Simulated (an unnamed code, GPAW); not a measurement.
# Optical response of a layer of MnS2 (model structure)

Wanted: the polarisability per area and the absorbance of a MnS2 (model structure) sheet. The structure is a model built here, which may or may not match a known phase. The cell is first relaxed with the unnamed code.

Program: GPAW 26.7.0. Level of theory: DFT, PBE, plane-wave PAW (GPAW data sets), scalar-relativistic, RPA, optical limit. Results are calculated unless marked as measured.

## Step 1: Starting point

The cell holds 3 atoms: 1 Mn and 2 S. Its edges and angles: a = 3.597 Å, b = 3.597 Å, c = 28.577 Å, α = 90.0°, β = 90.0°, γ = 60.0°. All O replaced by S in a single layer of MnO2. Vacuum lies along c. The height across the vacuum is the one that the program set for its solve, not the one typed.

## Step 2: Relaxation

The structure was built or cut out here, so it is relaxed before any spectrum is computed.

This step: DFT, PBE, plane-wave PAW, default files, scalar-relativistic, relaxation (unnamed code).

Contents of input.yaml:

```yaml
crystal:
  lattice:
    - [3.59691489, 2.9e-09, 0.0]
    - [1.7984574425, 3.1150196714, 0.0]
    - [0.0, 0.0, 17.89689073]
  atoms:
    - { symbol: Mn, position: [0.6666666667, 0.6666666667, 0.5], spin: 4.0 }
    - { symbol: S, position: [0.0, 0.0, 0.56672283] }
    - { symbol: S, position: [0.3333333333, 0.3333333333, 0.43327717] }
  periodic: [true, true, false]
magnetization:
  spin_polarized: true
kpoints:
  mp_grid: { grid: [7, 7, 1] }
scf:
  occupations: { method: fermi_dirac, width: 0.05 }
hamiltonian:
  xc: pbe
output:
  forces: true
  stress: true
  write_density: true
  write_potential: true
  elf: true
  volumetric_format: npy
relax:
  f_tol: 0.02
  max_steps: 50
  cell: {}
```

Run with:

```sh
dft run input.yaml --threads 1 --pin off --max-ram 4096MiB --backend cpu --events-out ev --progress --plain --runs-dir out
```

Numbers of over 12 decimals in the logs are rounded to 6 here.

The program printed:

```text
Warning: crystal.periodic: the lattice vector that does not repeat stood 0.000° off the slab's normal, 17.897 Å along it as the deck builds it. The run solves the slab on a vector along the normal, 28.577 Å long, with every atom where it was (on the deck's vector they left 15.51 Å outside them, and the widest stretch free of ions among them is 1.19 Å). A fractional position that the run reports is one of the run's ce [...]
crystal.periodic: the lattice vector that does not repeat stood 0.000° off the slab's normal, 17.897 Å along it as the deck builds it. The run solves the slab on a vector along the normal, 28.577 Å long, with every atom where it was (on the deck's vector they left 15.51 Å outside them, and the widest stretch free of ions among them is 1.19 Å). A fractional position that the run reports is one of the run's cell, which [...]
Engine: dft, aarch64-unknown-linux-gnu
Pseudopotentials: kind: paw
Pseudopotential: Mn, paw, valence charge 15, recommended cutoff 420 eV (normal), Mn.paw
Pseudopotential: S, paw, valence charge 6, recommended cutoff 420 eV (normal), S.paw
Functional definition: PBE
  parameter kappa = 0.804
  parameter beta = 0.066725
  exchange = pbe_x(kappa = kappa, mu = beta*pi^2/3)
  correlation = pbe_c(beta = beta)
Crystal: 3 atoms, lattice volume = 320.185 Å³
Basis set: ecut = 420 eV, 6191 PW (Γ), exchange–correlation on 50×50×384 points (8 copies of the dense FFT grid, shifted against one another)
Bands: 20, of which v1, the nominal top of the filled ones, is band 14 counted from 1 (13 counted from 0)
Symmetry: 12 space group operations
Space group: P-3m1 (ITA 164), of the structure as read, at distance tolerance 6.8e-5 Å
Magnetic group: BNS 164.85 (UNI 1315), of the structure as read, at distance tolerance 6.8e-5 Å
k-points: 8 of 49
Non-local potential: Mn, projectors of the file, l = 0: 3, l = 1: 2, l = 2: 3, l = 3: 1
Non-local potential: S, projectors of the file, l = 0: 2, l = 1: 2, l = 2: 2
PAW form: soft (Blöchl's): semilocal exchange-correlation on the pseudo side does not see the compensation charge
PAW one-centre angular grid: Mn, 590 points (default); XC on 64 Gauss nodes
PAW one-centre angular grid: S, 110 points (default); XC on 64 Gauss nodes
Initial density: superposition of atomic densities (neutral atoms: chi_scale 0, normalization atom)
Starting moments: Σ|m| = 4 μB on 1 of 3 sites
Initial wavefunctions: pseudopotential atomic-orbital guess
Functional: x = pbe(κ = 0.804, μ = 0.219515), c = pbe(β = 0.066725)
SCF iter   1: F=—  HF=-5704.686433 eV  |F-HF|=—  |Δ(HF+E_count)|=         —  Δρ=1.95e-2 (↑1.95e-2 ↓1.10e-2)  dr2=1.89e0  dr2_m=3.17e-1  M=3.000 μB ∫|m|=3.934 μB  β_m=0.30  ethr=3.10e-3  ⟨swp⟩=12.7  Hψ=2669  notcnv=0
Mixer restart at iter 1: flushing history
preconditioner: auto → none  [insulator: Δε(μ)=1.018 eV  Ē_g=9.319 eV  σ=0.050 eV  W_gap=1.00  n_scr=16 (ndim 8)  ℏωp=9.0 eV  f_vac=0.776  D(μ)=0.00/eV (n_scr^D=0)  ε∞_Penn≈1.9]
SCF iter   2: F=—  HF=-5704.019393 eV  |F-HF|=—  |Δ(HF+E_count)|=   6.67e-1  Δρ=9.44e-3 (↑7.79e-3 ↓9.44e-3)  dr2=5.86e-1  dr2_m=8.70e-2  M=3.000 μB ∫|m|=4.023 μB  β_m=0.29  ethr=3.10e-3  ⟨swp⟩=4.1  Hψ=837  notcnv=0  defer=23
SCF iter   3: F=—  HF=-5704.212010 eV  |F-HF|=—  |Δ(HF+E_count)|=   1.93e-1  Δρ=6.31e-3 (↑6.31e-3 ↓5.83e-3)  dr2=7.79e-2  dr2_m=7.93e-2  M=3.000 μB ∫|m|=3.944 μB  β_m=0.42  ethr=2.17e-3  ⟨swp⟩=3.7  Hψ=714  notcnv=0  defer=22
SCF iter   4: F=—  HF=-5704.380050 eV  |F-HF|=—  |Δ(HF+E_count)|=         —  Δρ=5.77e-3 (↑4.00e-3 ↓5.77e-3)  dr2=5.44e-2  dr2_m=6.58e-2  M=2.999 μB ∫|m|=3.672 μB  β_m=0.42  ethr=2.89e-4  ⟨swp⟩=3.5  Hψ=751  notcnv=0  defer=13
SCF iter   5: F=—  HF=-5704.430062 eV  |F-HF|=—  |Δ(HF+E_count)|=   5.00e-2  Δρ=2.91e-3 (↑2.91e-3 ↓2.74e-3)  dr2=1.99e-3  dr2_m=2.31e-2  M=3.000 μB ∫|m|=3.631 μB  β_m=0.63  ethr=2.02e-4  ⟨swp⟩=3.5  Hψ=666  notcnv=0  defer=13
SCF iter   6: F=—  HF=-5704.434214 eV  |F-HF|=—  |Δ(HF+E_count)|=   4.15e-3  Δρ=1.03e-3 (↑1.03e-3 ↓7.01e-4)  dr2=8.37e-4  dr2_m=2.07e-3  M=3.000 μB ∫|m|=3.587 μB  β_m=0.68  ethr=7.36e-6  ⟨swp⟩=3.3  Hψ=818  notcnv=0  defer=13
SCF iter   7: F=—  HF=-5704.434107 eV  |F-HF|=—  |Δ(HF+E_count)|=   1.08e-4  Δρ=1.61e-4 (↑9.71e-5 ↓1.61e-4)  dr2=2.99e-5  dr2_m=4.72e-5  M=2.999 μB ∫|m|=3.574 μB  β_m=0.83  ethr=3.10e-6  ⟨swp⟩=2.5  Hψ=592  notcnv=0  defer=13
SCF iter   8: F=—  HF=-5704.434114 eV  |F-HF|=—  |Δ(HF+E_count)|=   7.14e-6  Δρ=2.52e-5 (↑1.04e-5 ↓2.52e-5)  dr2=4.12e-6  dr2_m=7.25e-7  M=2.999 μB ∫|m|=3.570 μB  β_m=0.85  ethr=1.11e-7  ⟨swp⟩=3.0  Hψ=611  notcnv=0  defer=13
SCF iter   9: F=—  HF=-5704.434114 eV  |F-HF|=—  |Δ(HF+E_count)|=   1.27e-7  Δρ=2.92e-6 (↑2.17e-6 ↓2.92e-6)  dr2=7.49e-8  dr2_m=1.18e-8  M=2.999 μB ∫|m|=3.571 μB  β_m=0.80  ethr=1.53e-8  ⟨swp⟩=3.4  Hψ=599  notcnv=0  defer=13
SCF iter  10: F=-5704.434114 eV  HF=-5704.434114 eV  |F-HF|=8.02e-8  |Δ(HF+E_count)|=   1.92e-8  Δρ=3.30e-6 (↑3.30e-6 ↓2.31e-6)  dr2=8.86e-8  dr2_m=3.55e-9  M=2.999 μB ∫|m|=3.571 μB  ethr=2.77e-10  ⟨swp⟩=10.4  Hψ=2754  notcnv=0
SCF 1 converged in 10 iterations: F = -5704.434114 eV  dr2 = 8.86e-8
  greatest PAW one-centre occupation: 1.000 electrons in one spin orbital (limit 2), on the Mn atom at site 0 (counted from 0), in its partial waves of l = 1
relax step   1: F+E_penalty+E_count = -5704.43411372 eV  Δ(F+E_penalty+E_count) = +0.000e0 eV  max|allowed force component| = 8.247e-2 eV/Å  Δτ_max = 0.0000 Å  P = -4.312 N/m  Ω = 320.185 Å³  fix = [c, alpha, beta]  reactions: c -0.000 N/m  (10 SCF iters, dr2 threshold 1.00e-7 eV, accepted)
Crystal: 3 atoms, lattice volume = 296.217 Å³
Basis set: ecut = 420 eV, 5765 PW (Γ), exchange–correlation on 50×50×384 points (8 copies of the dense FFT grid, shifted against one another)
Initial density: handed on by an earlier stage of this run
Starting moments: Σ|m| = 4 μB on 1 of 3 sites; this step starts from the density that it was given
Initial wavefunctions: those handed on with the density
iter 1 solved again at ethr=7.64e-5 eV; its pass at ethr=3.10e-3 eV (dr2=2.06e-2 eV) is discarded
SCF iter   1: F=—  HF=-5704.608203 eV  |F-HF|=—  |Δ(HF+E_count)|=         —  Δρ=3.71e-3 (↑3.71e-3 ↓1.86e-3)  dr2=2.09e-2  dr2_m=1.68e-2  M=2.999 μB ∫|m|=3.423 μB  β_m=0.30  ethr=7.64e-5  ⟨swp⟩=2.3  Hψ=2842  notcnv=0
preconditioner: auto → none  [insulator: Δε(μ)=0.463 eV  Ē_g=8.893 eV  σ=0.050 eV  W_gap=0.98  n_scr=16 (ndim 8)  ℏωp=9.4 eV  f_vac=0.774  D(μ)=0.04/eV (n_scr^D=0)  ε∞_Penn≈2.1]
[...]
Basis set: ecut = 420 eV, 5423 PW (Γ), exchange–correlation on 48×48×384 points (8 copies of the dense FFT grid, shifted against one another)
Initial wavefunctions: pseudopotential atomic-orbital guess (no wavefunctions were taken with the density)
iter 1 solved again at ethr=1.62e-6 eV; its pass at ethr=3.10e-3 eV (dr2=4.38e-4 eV) is discarded
SCF iter   1: F=—  HF=-5704.666870 eV  |F-HF|=—  |Δ(HF+E_count)|=         —  Δρ=6.79e-5 (↑4.67e-5 ↓6.79e-5)  dr2=2.86e-5  dr2_m=1.62e-6  M=2.936 μB ∫|m|=3.134 μB  β_m=0.65  ethr=1.62e-6  ⟨swp⟩=4.4  Hψ=3931  notcnv=0
preconditioner: auto → none  [insulator: Δε(μ)=0.151 eV  Ē_g=9.065 eV  σ=0.050 eV  W_gap=0.52  n_scr=16 (ndim 8)  ℏωp=9.8 eV  f_vac=0.773  D(μ)=1.26/eV (n_scr^D=8)  ε∞_Penn≈2.2]
SCF iter   2: F=—  HF=-5704.666863 eV  |F-HF|=—  |Δ(HF+E_count)|=   6.75e-6  Δρ=6.55e-5 (↑6.55e-5 ↓3.04e-5)  dr2=2.97e-5  dr2_m=1.31e-6  M=2.936 μB ∫|m|=3.134 μB  β_m=0.37  ethr=1.06e-7  ⟨swp⟩=3.7  Hψ=688  notcnv=0
SCF iter   3: F=—  HF=-5704.666865 eV  |F-HF|=—  |Δ(HF+E_count)|=   2.49e-6  Δρ=1.96e-5 (↑1.29e-5 ↓1.96e-5)  dr2=5.10e-7  dr2_m=2.77e-7  M=2.935 μB ∫|m|=3.134 μB  β_m=0.45  ethr=1.06e-7  ⟨swp⟩=2.3  Hψ=491  notcnv=0
SCF iter   4: F=—  HF=-5704.666868 eV  |F-HF|=—  |Δ(HF+E_count)|=   2.99e-6  Δρ=9.91e-6 (↑7.16e-6 ↓9.91e-6)  dr2=3.53e-7  dr2_m=1.27e-7  M=2.935 μB ∫|m|=3.134 μB  β_m=0.72  ethr=1.89e-9  ⟨swp⟩=3.1  Hψ=639  notcnv=0
SCF iter   5: F=—  HF=-5704.666871 eV  |F-HF|=—  |Δ(HF+E_count)|=   3.11e-6  Δρ=1.28e-5 (↑3.72e-6 ↓1.28e-5)  dr2=6.42e-7  dr2_m=8.82e-8  M=2.935 μB ∫|m|=3.133 μB  β_m=0.70  ethr=1.31e-9  ⟨swp⟩=3.8  Hψ=713  notcnv=0
SCF iter   6: F=—  HF=-5704.666873 eV  |F-HF|=—  |Δ(HF+E_count)|=   1.33e-6  Δρ=7.10e-6 (↑7.10e-6 ↓4.81e-6)  dr2=3.28e-8  dr2_m=8.45e-8  M=2.935 μB ∫|m|=3.133 μB  β_m=0.75  ethr=1.31e-9  ⟨swp⟩=3.0  Hψ=632  notcnv=0
SCF iter   7: F=—  HF=-5704.666872 eV  |F-HF|=—  |Δ(HF+E_count)|=   5.97e-7  Δρ=5.30e-6 (↑4.70e-6 ↓5.30e-6)  dr2=3.57e-7  dr2_m=3.52e-9  M=2.935 μB ∫|m|=3.132 μB  β_m=0.75  ethr=1.22e-10  ⟨swp⟩=4.2  Hψ=864  notcnv=0
SCF iter   8: F=—  HF=-5704.666873 eV  |F-HF|=—  |Δ(HF+E_count)|=   5.68e-7  Δρ=9.80e-7 (↑9.66e-7 ↓9.80e-7)  dr2=1.31e-8  dr2_m=2.33e-10  M=2.935 μB ∫|m|=3.133 μB  β_m=0.87  ethr=1.22e-10  ⟨swp⟩=3.9  Hψ=787  notcnv=0
SCF iter   9: F=—  HF=-5704.666873 eV  |F-HF|=—  |Δ(HF+E_count)|=   2.43e-8  Δρ=9.86e-8 (↑8.35e-8 ↓9.86e-8)  dr2=3.40e-12  dr2_m=2.02e-11  M=2.935 μB ∫|m|=3.133 μB  β_m=0.94  ethr=4.86e-11  ⟨swp⟩=3.1  Hψ=674  notcnv=0
SCF iter  10: F=—  HF=-5704.666873 eV  |F-HF|=—  |Δ(HF+E_count)|=  5.66e-10  Δρ=4.24e-8 (↑1.50e-8 ↓4.24e-8)  dr2=3.51e-12  dr2_m=1.67e-12  M=2.935 μB ∫|m|=3.133 μB  β_m=0.90  ethr=1.00e-12  ⟨swp⟩=3.0  Hψ=596  notcnv=0
SCF iter  11: F=—  HF=-5704.666873 eV  |F-HF|=—  |Δ(HF+E_count)|=  2.36e-11  Δρ=5.38e-8 (↑3.37e-8 ↓5.38e-8)  dr2=2.71e-11  dr2_m=3.19e-13  M=2.935 μB ∫|m|=3.133 μB  β_m=0.95  ethr=1.00e-12  ⟨swp⟩=1.1  Hψ=323  notcnv=0
SCF iter  12: F=-5704.666873 eV  HF=-5704.666873 eV  |F-HF|=1.09e-11  |Δ(HF+E_count)|=  2.00e-11  Δρ=1.21e-8 (↑1.11e-8 ↓1.21e-8)  dr2=1.99e-12  dr2_m=9.70e-15  M=2.935 μB ∫|m|=3.133 μB  ethr=1.00e-12  ⟨swp⟩=8.4  Hψ=1928  notcnv=0
SCF 7 converged in 12 iterations: F = -5704.666873 eV  dr2 = 1.99e-12
relax step   7: F+E_penalty+E_count = -5704.66687268 eV  Δ(F+E_penalty+E_count) = +1.176e-3 eV  max|allowed force component| = 4.265e-3 eV/Å  Δτ_max = 0.0000 Å  P = -0.016 N/m  Ω = 275.029 Å³  fix = [c, alpha, beta]  reactions: c -0.000 N/m  stress off target by 1.60e-2 N/m on what of the cell is left free  SCF on the basis re-selected at this cell (its energy is not comparable with the rows above)  (12 SCF iters)
basis re-selected at this cell: Δ(F+E_penalty+E_count) = +1.176e-3 eV, ΔP = +0.000 N/m vs the last step (what re-selecting the basis moved, of the pressure what is left beyond the Pulay correction that the steps carried, after the strain that the cell walked since its last selection, with what the two solves' SCF thresholds leave and, on support functions, any second-order correction that the steps lacked; it is no measure of the basis error at this ecutwfc). The dense FFT grid was sized anew with the basis: this SCF ran on 24×24×192 points, the steps before it on 25×25×192, so part of this shift can come from that change (see relax.cell in the input reference). [rest of the remark cut]
WARN: The output density's exchange-correlation potential varies sharply where the density is thin. Do not read a vacuum level from v_tot or v_xc, or from such a field of the output density. On a cell that repeats whose density bears no net charge and no dipole along the vacuum's axis use v_es (v_loc + v_h of the components); under efield.dipole_correction with no amplitude use v_es + v_field, which holds any externa [...]
SCF converged after 12 iterations
Magnetization: 2.9348 μB (14.9674 up, 12.0326 down)
Absolute magnetization: 3.1327 μB (∫|ρ↑−ρ↓|, with the PAW one-centre terms)
Spin contamination: 0.0915 ħ² per cell (⟨S²⟩ above its minimum at these occupations)
Per-site moments (μB) at R_I (Å): [(2.733263, 0.963530), (-0.018073, 0.963530), (-0.018073, 0.963530)]
Free energy (F): -5704.666873 eV
Harris-Foulkes:  -5704.666873 eV  (|F-HF|=1.09e-11)
Internal energy: -5704.657046 eV  (E = F + TS)
E sigma→0 (E₀):  -5704.661959 eV
Entropy (-TS):   -0.009827 eV (-3.276 meV/atom)
Fermi energy:    -5.730290 eV
--- Per-component energies (eV) ---
  E_band       = -702.679186
  E_kinetic    = 514.684351
  E_local      = -43578.910178  (includes V_loc(G=0)·N_el)
  E_nonlocal   = 298.231533
  E_hartree    = 21344.219517
  E_xc         = -307.067378
  E_vxc        = -319.231183  (∫ρ·V_xc dr)
  E_paw        = -2499.419385  (= ΣΔE_a)
  E_vpaw       = -305.892873  (= ΣTr[D̂ρ^β])
  E_aug_tail   = -0.000006  (compensation charges beyond the density's cutoff)
  E_ewald      = 18523.604499
  E_smearing   = -0.009827  (= −TS)
  E_closure    = 0.000000  (closes the sum)
  Σ components = -5704.666873   (vs F -5704.666873, Δ=0.00e0)
--- Forces (eV/Å), atoms counted from 1 ---
  atom   1  Mn     0.00000000     0.00000000     0.00000000
  atom   2  S      0.00000000     0.00000000     0.00426484
  atom   3  S     -0.00000000    -0.00000000    -0.00426484
  max |Σ_I F_I| component: 5.78e-19 eV/Å
--- 2D stress c σ (N/m, compression-positive) ---
       -0.015991      -0.000000      -0.000000
       -0.000000      -0.015991       0.000000
       -0.000000       0.000000      -0.000000
  P = ½ c Tr σ = -0.0160 N/m
--- Band table (eV; the first three rows and the last of 16) ---
  k-point 0 ↑: bands = [... 10 lower, -8.4341, -7.4445, -7.0497, -5.7103, -5.7103, -3.6331, -3.6331, -0.6283, ... 2 higher]
  k-point 1 ↑: bands = [... 10 lower, -8.5844, -7.6878, -6.7234, -6.3138, -5.8623, -4.5224, -3.8139, -0.2245, ... 2 higher]
  k-point 2 ↑: bands = [... 10 lower, -8.6828, -8.0179, -7.1826, -6.8281, -6.4706, -4.7869, -3.9514, 0.3148, ... 2 higher]
  k-point 7 ↓: bands = [... 10 lower, -8.3611, -7.9712, -4.9785, -4.5984, -4.4832, -3.7507, -3.2408, 1.5741, ... 2 higher]
  the weakly bound empty levels are not read free of the cell's end (no_gap_told)
--- Relaxed structure (6 steps of the walk, 5 accepted, 1 SCFs on fresh bases) ---
  F+E_penalty+E_count = -5704.66687268 eV   max|allowed force component| = 4.265e-3 eV/Å   (the final SCF, on the basis selected at the relaxed cell)
  cell:  # Å, volume = 275.0288 Å³
    - [3.333643, 2.6815981759570117e-9, 0]
    - [1.666821, 2.887019, 0]
    - [0, 0, 28.576525]
  atoms:
    - { symbol: Mn, position: [0.666667, 0.666667, 0.313140] }
    - { symbol: S, position: [7.686039413847715e-19, 3.07441577196432e-18, 0.359455] }
    - { symbol: S, position: [0.333333, 0.333333, 0.266825] }
```

Run time: 46 s. Hardware: 1 thread of Arm Neoverse V2, shared host; peak memory 0.55 GiB.

With the open boundary the program solves in a cell lengthened to 28.6 Å along the normal; volumes below are of that cell.

Step by step:

| step | energy less that of the first step (eV) | largest force component (eV/Å) | volume (Å³) |
| --- | --- | --- | --- |
| 1 | 0.0000 | 0.0825 | 320.18 |
| 2 | -0.1739 | 0.3052 | 296.22 |
| 3 | -0.1286 | 1.1269 | 266.91 |
| 4 | -0.2287 | 0.0784 | 281.74 |
| 5 | -0.2336 | 0.0232 | 276.46 |
| 6 | -0.2339 | 0.0042 | 275.03 |
| 7* | -0.2328 | 0.0043 | 275.03 |

Relaxation steps marked * repeat the geometry before them on a plane-wave basis chosen anew for their cell, so energy and pressure can jump there. Relaxation step 3 was tried and not accepted.

Forces are held to the 12 operations that the run works with; a distortion that breaks them can't arise in this run.

| cell as run | before | after | change |
| --- | --- | --- | --- |
| a (Å) | 3.597 | 3.334 | -7.3 % |
| b (Å) | 3.597 | 3.334 | -7.3 % |

The atoms that moved most (Å, along periodic axes as changes of fractional coordinates times the final cell, across vacuum about the mean position):

```csv
atom,dx,dy,dz,length
S3,0.000,0.000,-0.129,0.129
S2,0.000,0.000,0.129,0.129
```

The relaxed structure:

```
Mn S
1.0
     3.33364    0.00000    0.00000
     1.66682    2.88702    0.00000
     0.00000    0.00000   28.57652
Mn S
1 2
Direct
  0.66667 0.66667 0.31314
  0.00000 0.00000 0.35945
  0.33333 0.33333 0.26682
```

The relaxation ends with a largest force component of 0.0043 eV/Å.

(Continued in part 2 of 2.)

[Machine, clock and banner lines and Python warnings are left out of the logs.]

[Logs are printed without paths, hosts, clocks, repeated set-up lines and the standing remarks that a program may print on its own settings, such as how far it seeks lower states.]

[Hosts, paths, dates, database ids (printed as entryN), source tags and the programs' standing remarks are cut or masked in the printed files.]
